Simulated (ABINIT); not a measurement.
# AlP (F-43m): G0W0 with ABINIT, start to end, part 2 of 3

Aim: the G0W0 gap of AlP (F-43m) on LDA, step by step.

ABINIT 10.8.3; LDA and many-body steps on it, plane waves. Known limits of the many-body steps: not at the basis limit; coarse k mesh.

So far. Step 2 (Ground state): The gap is indirect, with the least direct gap 1.56 eV higher.

### Step 3. Bands along the symmetry lines

Level of this step: DFT, LDA, plane waves, norm-conserving pseudopotentials (ABINIT).

The cheap functional maps the bands first; the places of the edges decide which points the dearer methods must see.

run.abi

```
acell 3*1.0 Angstrom
rprim 
  -0.000000000000 2.736483713000 2.736483713000
  2.736483713000 -0.000000000000 2.736483713000
  2.736483713000 2.736483713000 -0.000000000000
ntypat 2
znucl 13 15
natom 2
typat 1 2
xred 
  0.000000000000 0.000000000000 0.000000000000
  0.750000000000 0.750000000000 0.750000000000
pp_dirpath "pseudos"
pseudos "Al.upf, P.upf"
ecut 18
iscf -2
irdden 1
kptopt 0
nkpt 50
kpt 
  0.00000000 0.00000000 0.00000000
  -0.06250000 -0.06250000 0.00000000
  -0.12500000 -0.12500000 0.00000000
  -0.18750000 -0.18750000 0.00000000
  -0.25000000 -0.25000000 0.00000000
  -0.31250000 -0.31250000 0.00000000
  -0.37500000 -0.37500000 0.00000000
  -0.43750000 -0.43750000 0.00000000
  -0.50000000 -0.50000000 0.00000000
  -0.48437500 -0.48437500 0.03125000
  -0.46875000 -0.46875000 0.06250000
  -0.45312500 -0.45312500 0.09375000
  -0.43750000 -0.43750000 0.12500000
  -0.42187500 -0.42187500 0.15625000
  -0.40625000 -0.40625000 0.18750000
  -0.39062500 -0.39062500 0.21875000
  -0.37500000 -0.37500000 0.25000000
  -0.37500000 0.00000000 0.37500000
  -0.32812500 0.00000000 0.32812500
  -0.28125000 0.00000000 0.28125000
  -0.23437500 0.00000000 0.23437500
  -0.18750000 0.00000000 0.18750000
  -0.14062500 0.00000000 0.14062500
  -0.09375000 0.00000000 0.09375000
  -0.04687500 0.00000000 0.04687500
  0.00000000 0.00000000 0.00000000
  0.00000000 0.00000000 0.06250000
  0.00000000 0.00000000 0.12500000
  0.00000000 0.00000000 0.18750000
  0.00000000 0.00000000 0.25000000
  0.00000000 0.00000000 0.31250000
  0.00000000 0.00000000 0.37500000
  0.00000000 0.00000000 0.43750000
  0.00000000 0.00000000 0.50000000
  -0.06250000 -0.03125000 0.46875000
  -0.12500000 -0.06250000 0.43750000
  -0.18750000 -0.09375000 0.40625000
  -0.25000000 -0.12500000 0.37500000
  -0.31250000 -0.15625000 0.34375000
  -0.37500000 -0.18750000 0.31250000
  -0.43750000 -0.21875000 0.28125000
  -0.50000000 -0.25000000 0.25000000
  -0.50000000 -0.28125000 0.21875000
  -0.50000000 -0.31250000 0.18750000
  -0.50000000 -0.34375000 0.15625000
  -0.50000000 -0.37500000 0.12500000
  -0.50000000 -0.40625000 0.09375000
  -0.50000000 -0.43750000 0.06250000
  -0.50000000 -0.46875000 0.03125000
  -0.50000000 -0.50000000 0.00000000
istwfk *1
nband 14
nbdbuf 5
tolwfr 1e-07
nstep 50
prtwf 0
prtvol 0
indata_prefix "in"
outdata_prefix "out"
tmpdata_prefix "tmp"
```

Started as:

```
OMP_NUM_THREADS=1 mpirun -n 4 abinit run.abi > log
```

Numbers of over 12 decimals in the logs are rounded to 6 here.

Log:

```text
.Version 10.8.3 of ABINIT. v10.8.2 released Aug 2026.

 Symmetries : space group F-4 3 m (#216); Bravais cF (face-center cubic)
[... echo of the input left out ...]
== DATASET  1 ==================================================================
-   mpi_nproc: 4, omp_nthreads: 1 (-1 if OMP is not activated)

--- !DatasetInfo
iteration_state: {dtset: 1, }
dimensions: {natom: 2, nkpt: 50, mband: 14, nsppol: 1, nspinor: 1, nspden: 1, mpw: 1036, }
cutoff_energies: {ecut:  18.0, pawecutdg:  -1.0, }
electrons: {nelect:   8.00000000E+00, charge:   0.00000000E+00, occopt:   1.00000000E+00, tsmear:   1.00000000E-02, }

 Real(R)+Recip(G) space primitive vectors, cartesian coordinates (Bohr,Bohr^-1):
 R(1)=  0.0000000  5.1712048  5.1712048  G(1)= -0.0966893  0.0966893  0.0966893
 R(2)=  5.1712048  0.0000000  5.1712048  G(2)=  0.0966893 -0.0966893  0.0966893
 R(3)=  5.1712048  5.1712048  0.0000000  G(3)=  0.0966893  0.0966893 -0.0966893
 Unit cell volume ucvol=  2.7657008E+02 bohr^3
 Angles (23,13,12)=  6.00000000E+01  6.00000000E+01  6.00000000E+01 degrees

 getcut: wavevector=  0.0000  0.0000  0.0000  ngfft=  30  30  30
         ecut(hartree)=     18.000   => boxcut(ratio)=   2.15028

--- Pseudopotential description ------------------------------------------------
- Al Generated using ONCVPSP code by D. R. Hamann
- 13.00000   3.00000  180309                  znucl, zion, pspdat
12 -1012 2 -1 1854                            pspcod,pspxc,lmax,lloc,mmax
     nproj     2     2     2
  pspatm : epsatm=    0.57439143
         --- l  ekb(1:nproj) -->
             0    5.725870    0.726131
             1    6.190420    0.914022
             2   -4.229503   -0.925599
 pspatm: atomic psp has been read  and splines computed

- P Generated using ONCVPSP code by D. R. Hamann
- 15.00000   5.00000  180309                  znucl, zion, pspdat
12 -1012 2 -1 1298                            pspcod,pspxc,lmax,lloc,mmax
     nproj     2     2     2
  pspatm : epsatm=    7.03163270
         --- l  ekb(1:nproj) -->
[...]
pspatm: atomic psp has been read  and splines computed

--------------------------------------------------------------------------------

================================================================================
 prteigrs : about to open file out_EIG
 Non-SCF case, kpt    1 (  0.00000  0.00000  0.00000), residuals and eigenvalues=
  3.65E-08  5.35E-08  3.09E-08  5.02E-08  7.92E-08  5.37E-08  3.26E-08  5.34E-08
  6.20E-08  5.18E-08  2.45E-08  2.65E-08  5.05E-08  3.75E-07
 -2.7364E-01  1.4801E-01  1.4801E-01  1.4801E-01  2.5926E-01  3.1210E-01
  3.1210E-01  3.1210E-01  4.7124E-01  4.7124E-01  5.1273E-01  5.9177E-01
  5.9177E-01  5.9177E-01
 Non-SCF case, kpt    2 ( -0.06250 -0.06250  0.00000), residuals and eigenvalues=
  3.78E-08  1.77E-08  2.31E-08  4.83E-08  6.32E-08  7.72E-08  2.48E-08  9.16E-08
[...]
5.9614E-01  6.0352E-01
 Non-SCF case, kpt    3 ( -0.12500 -0.12500  0.00000), residuals and eigenvalues=
  2.83E-08  8.04E-08  9.81E-09  3.38E-08  1.63E-08  4.33E-08  2.29E-08  6.48E-08
[...]
6.0913E-01  6.2458E-01
[...]
Non-SCF case, kpt   49 ( -0.50000 -0.46875  0.03125), residuals and eigenvalues=
[...]
6.7768E-01  6.9750E-01
 Non-SCF case, kpt   50 ( -0.50000 -0.50000  0.00000), residuals and eigenvalues=
[...]
6.7287E-01  6.9253E-01

--- !ResultsGS
iteration_state: {dtset: 1, }
comment   : Summary of ground state results
lattice_vectors:
- [ -0.0000000,   5.1712048,   5.1712048, ]
- [  5.1712048,  -0.0000000,   5.1712048, ]
- [  5.1712048,   5.1712048,  -0.0000000, ]
lattice_lengths: [   7.31319,    7.31319,    7.31319, ]
lattice_angles: [ 60.000,  60.000,  60.000, ] # degrees, (23, 13, 12)
lattice_volume:   2.7657008E+02
convergence: {deltae:  0.000E+00, res2:  0.000E+00, residm:  9.909E-08, diffor:  0.000E+00, }
etotal    :  -9.36159986E+00
entropy   :   0.00000000E+00
fermie    :   1.48008836E-01
cartesian_stress_tensor: null
pressure_GPa: null
xred      :
- [  0.0000E+00,   0.0000E+00,   0.0000E+00, Al]
- [  7.5000E-01,   7.5000E-01,   7.5000E-01,  P]
cartesian_forces: null
force_length_stats: {min: null, max: null, mean: null, }

 Integrated electronic density in atomic spheres:
 ------------------------------------------------
 Atom  Sphere_radius  Integrated_density
[...]
================================================================================

 ----iterations are completed or convergence reached----

 Mean square residual over all n,k,spin=   52.352E-09; max=  99.091E-09
 reduced coordinates (array xred) for    2 atoms
       0.000000000000      0.000000000000      0.000000000000
       0.750000000000      0.750000000000      0.750000000000

 cartesian coordinates (angstrom) at end:
    1      0.000000     0.000000     0.000000
    2      4.104726     4.104726     4.104726
 length scales=  1.889726125908  1.889726125908  1.889726125908 bohr
              =  1.000000000000  1.000000000000  1.000000000000 angstroms
 prteigrs : about to open file out_EIG
 Eigenvalues (hartree) for nkpt=  50  k points:
 kpt#   1, nband= 14, wtk=  1.00000, kpt=  0.0000  0.0000  0.0000 (reduced coord)
[...]
kpt#   2, nband= 14, wtk=  1.00000, kpt= -0.0625 -0.0625  0.0000 (reduced coord)
[...]
kpt#   3, nband= 14, wtk=  1.00000, kpt= -0.1250 -0.1250  0.0000 (reduced coord)
[...]
kpt#  49, nband= 14, wtk=  1.00000, kpt= -0.5000 -0.4687  0.0313 (reduced coord)
  -0.18771   -0.04752    0.06898    0.06932    0.20470    0.23692    0.53645    0.54342
   0.56145    0.58511    0.60232    0.62609    0.67768    0.69750
 kpt#  50, nband= 14, wtk=  1.00000, kpt= -0.5000 -0.5000  0.0000 (reduced coord)
  -0.18777   -0.04794    0.07066    0.07066    0.20179    0.23395    0.54557    0.54557
   0.57880    0.58748    0.58748    0.61874    0.67287    0.69253

== END DATASET(S) ==============================================================
================================================================================

 -outvars: echo values of variables after computation  --------
            nband          14
             nkpt          50
          spgroup         216
 [... the other variables as echoed above ...]

 Calculation completed.
```

Wall time 3.6 s (4 MPI ranks of Arm Neoverse V2, shared host); peak memory 0.24 GiB.

Numbers from this step:

```
gap                        : 1.463 eV
k of the valence top       : 0, 0, 0
k of the conduction bottom : -0.5, -0.5, 0
least direct gap           : 3.027 eV
```

The gap is 1.463 eV, as in the run before at this level.

Electronic bands along the path, in eV, zero at the top of the highest filled band; v1 is the highest filled band, c1 the lowest empty one:

| point | v4 | v3 | v2 | v1 | c1 | c2 | c3 | c4 |
| --- | --- | --- | --- | --- | --- | --- | --- | --- |
| Γ | -11.47 | 0.00 | 0.00 | 0.00 | 3.03 | 4.47 | 4.47 | 4.47 |
| halfway | -10.59 | -2.92 | -1.29 | -1.29 | 2.74 | 3.95 | 6.96 | 6.96 |
| X | -9.14 | -5.33 | -2.10 | -2.10 | 1.46 | 2.34 | 10.82 | 10.82 |
| halfway | -9.13 | -5.25 | -2.69 | -2.01 | 1.84 | 3.08 | 9.79 | 10.09 |
| U | -9.17 | -5.05 | -3.44 | -1.74 | 2.31 | 4.99 | 8.33 | 8.56 |
| jump to K | -9.17 | -5.05 | -3.44 | -1.74 | 2.31 | 4.99 | 8.33 | 8.56 |
| halfway | -10.51 | -3.46 | -1.96 | -0.42 | 4.15 | 5.11 | 5.40 | 6.04 |
| Γ | -11.47 | 0.00 | 0.00 | 0.00 | 3.03 | 4.47 | 4.47 | 4.47 |
| halfway | -10.82 | -3.20 | -0.44 | -0.44 | 3.14 | 5.05 | 5.05 | 6.72 |
| L | -9.80 | -5.55 | -0.76 | -0.76 | 2.63 | 4.74 | 4.74 | 8.06 |
| halfway | -9.49 | -5.19 | -2.61 | -1.49 | 3.84 | 4.40 | 6.77 | 7.56 |
| W | -9.09 | -4.94 | -3.18 | -2.83 | 4.23 | 5.80 | 6.02 | 6.23 |
| halfway | -9.11 | -5.17 | -2.66 | -2.51 | 2.55 | 3.46 | 8.49 | 8.86 |
| X | -9.14 | -5.33 | -2.10 | -2.10 | 1.46 | 2.34 | 10.82 | 10.82 |

The electronic bands as a text plot (rows in eV, shown from -8.0 to 7.0 only):

```
    6.7 |    +++            ++              +         ++++ +
    6.1 |    +             +  +++++        +         +   ++
    5.5 |  ++                 +++  ++               +    + +
    4.8 | +               +     ++++++  ++++++++++++   ++   +
    4.2 |+++++++         +      ++++++++            ++++++++
    3.6 | ++++  ++      +   ++++   +++  ++++        +++     ++
    2.9 |+    ++  +    +   +          ++    +++++ ++          ++
    2.3 |       ++ ++++  ++                      +           ++ +
    1.7 |         +++++++                                      ++
    1.1 |
    0.4 |
   -0.2 |****                   *************
   -0.8 |    *              ****   ***       ********
   -1.4 |  ** ****        **     ****    **         ***
   -2.1 |    *    ********      *          *         * **      **
   -2.7 |     **       **     ** **                   *  ******
   -3.3 |                *****  *           *          ******
   -3.9 |       **            **             **
   -4.6 |         *         **                 *
   -5.2 |          *********                    *   *************
   -5.8 |                                        ***
   -6.4 |
   -7.1 |
   -7.7 |
         Γ           X  U|K            Γ         L        W     X
```

### Step 4. Empty states on the mesh, 4×4×4 mesh, 209 bands

The sums over transitions need many empty states on a uniform mesh; this step solves for them.

run.abi

```
acell 3*1.0 Angstrom
rprim 
  -0.000000000000 2.736483713000 2.736483713000
  2.736483713000 -0.000000000000 2.736483713000
  2.736483713000 2.736483713000 -0.000000000000
ntypat 2
znucl 13 15
natom 2
typat 1 2
xred 
  0.000000000000 0.000000000000 0.000000000000
  0.750000000000 0.750000000000 0.750000000000
pp_dirpath "pseudos"
pseudos "Al.upf, P.upf"
ecut 18
ngkpt 4 4 4
nshiftk 1
shiftk 0 0 0
kptopt 1
chksymbreak 0
irdden 1
istwfk *1
nband 209
prtvol 0
optdriver 6
gwr_task "HDIAGO"
paral_kgb 0
occopt 1
indata_prefix "in"
outdata_prefix "out"
tmpdata_prefix "tmp"
```

Log:

```text
[banner, memory and clock lines left out]
.Version 10.8.3 of ABINIT. v10.8.2 released Aug 2026.

 Symmetries : space group F-4 3 m (#216); Bravais cF (face-center cubic)
[... echo of the input left out ...]
== DATASET  1 ==================================================================
-   mpi_nproc: 4, omp_nthreads: 1 (-1 if OMP is not activated)

--- !DatasetInfo
iteration_state: {dtset: 1, }
dimensions: {natom: 2, nkpt: 8, mband: 209, nsppol: 1, nspinor: 1, nspden: 1, mpw: 1036, }
cutoff_energies: {ecut:  18.0, pawecutdg:  -1.0, }
electrons: {nelect:   8.00000000E+00, charge:   0.00000000E+00, occopt:   1.00000000E+00, tsmear:   1.00000000E-02, }

.Using double precision arithmetic; gwpc =  8

- Reading GS density from: in_DEN

--- Pseudopotential description ------------------------------------------------
- Al Generated using ONCVPSP code by D. R. Hamann
- 13.00000   3.00000  180309                  znucl, zion, pspdat
12 -1012 2 -1 1854                            pspcod,pspxc,lmax,lloc,mmax
     nproj     2     2     2
  pspatm : epsatm=    0.57439143
         --- l  ekb(1:nproj) -->
             0    5.725870    0.726131
             1    6.190420    0.914022
             2   -4.229503   -0.925599
 pspatm: atomic psp has been read  and splines computed

- P Generated using ONCVPSP code by D. R. Hamann
- 15.00000   5.00000  180309                  znucl, zion, pspdat
12 -1012 2 -1 1298                            pspcod,pspxc,lmax,lloc,mmax
     nproj     2     2     2
  pspatm : epsatm=    7.03163270
         --- l  ekb(1:nproj) -->
             0    6.795192    1.078292
             1    3.452929    0.907117
             2   -3.024864   -0.802189
 pspatm: atomic psp has been read  and splines computed

   6.08481930E+01                                ecore*ucvol(ha*bohr**3)

 Total charge density [el/Bohr^3]
)     Maximum=    1.2375E-01  at reduced coord.    0.8000    0.8333    0.8333
)     Minimum=    1.3567E-03  at reduced coord.    0.0000    0.0000    0.0000
   Integrated=    8.0000E+00

 === KS gaps after direct diagonalization ===
 Indirect band gap semiconductor
 Fundamental gap:     1.463 (eV)
   VBM:     4.028 (eV) at k: [ 0.0000E+00,  0.0000E+00,  0.0000E+00]
   CBM:     5.491 (eV) at k: [ 5.0000E-01,  5.0000E-01,  0.0000E+00]
 Direct gap:         3.027 (eV) at k: [ 0.0000E+00,  0.0000E+00,  0.0000E+00]

== END DATASET(S) ==============================================================

 -outvars: echo values of variables after computation  --------
           etotal      0.0000000000E+00
            nband         209
             nkpt           8
          spgroup         216
 [... the other variables as echoed above ...]

 Calculation completed.
```

Wall time 4.1 s (4 MPI ranks); peak memory 0.33 GiB.

Numbers from this step:

| Item | Value |
| --- | --- |
| gap | 1.463 eV |
| k of the valence top | 0, 0, 0 |
| k of the conduction bottom | 0.5, 0.5, 0 |
| least direct gap | 3.027 eV |
| k points computed | 8 |
| lowest point of the top converged band, above the valence top | 150.5686 eV |

On this mesh the gap is 1.463 eV.

### Step 5. Screening, 4×4×4 mesh, 201 bands, screening to 244.9 eV

The RPA dielectric matrix is built and inverted for each q.

This step: RPA screening on LDA, plane waves, norm-conserving pseudopotentials.

run.abi: that of step 4 with these lines changed.

```diff
@@ -20,10 +20,11 @@
 chksymbreak 0
-irdden 1
 istwfk *1
-nband 209
-prtvol 0
-optdriver 6
-gwr_task "HDIAGO"
-paral_kgb 0
 occopt 1
+irdwfk 1
+optdriver 3
+nband 201
+ecuteps 9
+inclvkb 2
+awtr 1
+symchi 1
 indata_prefix "in"
```

Log:

```text
.Version 10.8.3 of ABINIT. v10.8.2 released Aug 2026.

 Symmetries : space group F-4 3 m (#216); Bravais cF (face-center cubic)
[... echo of the input left out ...]
== DATASET  1 ==================================================================
-   mpi_nproc: 4, omp_nthreads: 1 (-1 if OMP is not activated)

--- !DatasetInfo
iteration_state: {dtset: 1, }
dimensions: {natom: 2, nkpt: 8, mband: 201, nsppol: 1, nspinor: 1, nspden: 1, mpw: 1036, }
cutoff_energies: {ecut:  18.0, pawecutdg:  -1.0, }
electrons: {nelect:   8.00000000E+00, charge:   0.00000000E+00, occopt:   1.00000000E+00, tsmear:   1.00000000E-02, }

 SCREENING: Calculation of the susceptibility and dielectric matrices

 Based on a program developped by R.W. Godby, V. Olevano, G. Onida, and L. Reining.
 Incorporated in ABINIT by V. Olevano, G.-M. Rignanese, and M. Torrent.
.Using double precision arithmetic ; gwpc =  8

[... cell and pseudopotentials left out ...]
--------------------------------------------------------------------------------

 ==== K-mesh for the wavefunctions ====
 Number of points in the irreducible wedge :     8
[... list of points left out ...]
 Together with 24 symmetry operations and time-reversal symmetry
 yields    64 points in the full Brillouin Zone.

 ==== Q-mesh for the screening function ====
 Number of points in the irreducible wedge :     8
[... list of points left out ...]
 Together with 24 symmetry operations and time-reversal symmetry
 yields    64 points in the full Brillouin Zone.

 setmesh: FFT mesh size selected  =    24x   24x   24
          total number of points  =        13824

 vcoul_init : cutoff-mode = AUXILIARY_FUNCTION
 q-points for optical limit:   1
     1)      0.000010    0.000020    0.000030

- screening: taking advantage of time-reversal symmetry
- Maximum band index for partially occupied states nbvw = 4
- Remaining bands to be divided among processors   nbcw = 197
- Number of bands treated by each node ~49

 Number of electrons calculated from density =    8.0000; Expected =    8.0000
 average of density, n =  0.028926
 r_s =    2.0209
 omega_plasma =   16.4058 [eV]

 calculating chi0 at frequencies [eV] :
  1    0.000000E+00    0.000000E+00
  2    0.000000E+00    1.640582E+01

--------------------------------------------------------------------------------
  q-point number  1        q = ( 0.000000, 0.000000, 0.000000) [r.l.u.]
--------------------------------------------------------------------------------
[... chi0 elements left out ...]
 For q-point:  0.000010 0.000020 0.000030
  dielectric constant =  11.5668
  dielectric constant without local fields =  13.1260

  Average fulfillment of the sum rule on Im[epsilon] for q-point    1 :     93.04  [%]
[... wings left out ...]
  q-point number  2        q = ( 0.250000, 0.000000, 0.000000) [r.l.u.]
--------------------------------------------------------------------------------
[... chi0 elements left out ...]
  Average fulfillment of the sum rule on Im[epsilon] for q-point    2 :     93.95  [%]

 [... 6 further q-points ...]
```

The job ended after 17 s (4 MPI ranks; peak memory 0.69 GiB).

Numbers from this step:

```
ε∞ with local fields, on this mesh, along the program's q direction : 11.57
the same without local fields                                       : 13.13
plasma frequency                                                    : 16.41 eV
plane waves in the screening matrix                                 : 339
```

Local fields lower ε∞ by 12 %. On a Γ-centred mesh this coarse the value itself is usually too large, while a short band sum pulls it down.

(Continued in part 3 of 3.)

[Paths, hosts, dates, memory and timing lines, banners, echoed tables and standing remarks are left out of the program output.]

[Logs are printed without paths, hosts, clocks, repeated set-up lines and the standing remarks that a program may print on its own settings, such as how far it seeks lower states.]

[Runs of the session that timed out or met a known fault of the program may be left out.]

[Hosts, paths, dates, database ids (printed as entryN), source tags and the programs' standing remarks are cut or masked in the printed files.]

[G0W0 gaps are taken among the corrected bands and points alone; a level outside them can change the order at an edge.]

[Where the unnamed code stands beside ABINIT at settings called matched, ABINIT's density can come from a denser mesh and the files from another edition; pairs whose starting gaps differed by over 0.03 eV were left out, so agreement reads better than it is.]
